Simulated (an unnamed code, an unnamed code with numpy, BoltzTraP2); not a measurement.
## ZnCdTe2: Seebeck coefficient, 300 K against p-type doping, fitted and tested on a withheld row

System: ZnCdTe2, 1 Zn, 1 Cd and 2 Te in the cell, space group R3m. Cell as run: a = 7.722, b = 7.722, c = 7.722 Å, angles 33.3, 33.3, 33.3°, 4 atoms. From the study “Band extrema and thermoelectric coefficients of ZnCdTe2”.

Method: DFT PBEsol, scalar-relativistic, plane waves, PAW (unnamed code). Settings shared by all rows: cutoff 420 eV. Semilocal functionals usually give gaps that are too small, and light masses that are too light along with them. Spin–orbit coupling is left out, which can shift and split bands of the heavier elements.

Boltzmann transport in rigid bands with a constant relaxation time, without phonon drag. Mean of the diagonal.

Results; the value marked ? is withheld:

```
p-type doping (cm⁻³)  Seebeck coefficient, 300 K (μV/K)
            1.000e17                              718.1
            1.000e18                              519.9
            3.000e18                                  ?
            1.000e19                              323.6
            3.000e19                              233.4
            1.000e20                              144.2
            3.000e20                               87.5
            1.000e21                               52.2
```

Q: Fit the rows given and predict the Seebeck coefficient, 300 K at p-type doping = 3.000e18 cm⁻³.

**Law.** For a non-degenerate semiconductor the Seebeck coefficient moves by (k/e) ln 10 = 198 μV/K for each decade of carriers, a straight line in log10 n. Only rows with |S| over 200 μV/K (a picked bound, near the onset of degeneracy) and past any maximum of |S| are used. In symbols, S = c0 + c1 log10 n, with Seebeck coefficient, 300 K in μV/K.

**Fit.** Least squares on 4 rows: the means are 18.3693 for log10 n and 448.75 for the value; the sums about the means are Sxx = 3.63615 and Sxy = -712.572. So c1 = Sxy/Sxx = -195.969 and c0 = 448.75 − c1 × 18.3693 = 4048.55.

```
p-type doping (cm⁻³)  log10 n  computed     fit  computed − fit
            1.000e17       17     718.1  717.08            1.02
            1.000e18       18     519.9  521.11           -1.21
            1.000e19       19     323.6  325.14           -1.54
            3.000e19   19.477     233.4  231.66            1.74
```

The slope is -196 μV/K a decade, 99 % of the non-degenerate 198.

**Prediction.** At p-type doping = 3.000e18 cm⁻³, log10 n = 18.477, so the law predicts 427.63 μV/K. The computed value is 425.7 μV/K, 1.93 below the prediction (0.5 % of it). The row lies between fitted rows, so this is an interpolation. The miss is 1.4 times the rms residual of the fit, 1.40.

Measured cost of this study's runs, whether or not they are used above (unnamed code, PBEsol, ZnCdTe2, 4 atoms, cutoff 420 eV), all on 2 threads of Intel Xeon Platinum 8375C at 2.90GHz (Ice Lake), shared host:

| run | k-mesh | dense mesh | runs | wall time |
| --- | --- | --- | --- | --- |
| SCF | 6×6×6 | – | 1 | 5.2 s |
| cell relaxation | 9×9×9 | – | 2 | 31 to 98 s each |
| SCF | 9×9×9 | – | 1 | 41 s |
| SCF, dense-mesh levels and bands, from a saved state | 9×9×9 | 18×18×18 | 1 | 81 s |
| SCF and states at listed k-points, from a saved state | 9×9×9 | – | 1 | 31 s |

[Launcher and loader lines and one remark on files are left out of these logs.]

[Logs are printed without paths, hosts, clocks, repeated set-up lines and the standing remarks that a program may print on its own settings, such as how far it seeks lower states.]

[Hosts, paths, dates, database ids (printed as entryN), source tags and the programs' standing remarks are cut or masked in the printed files.]
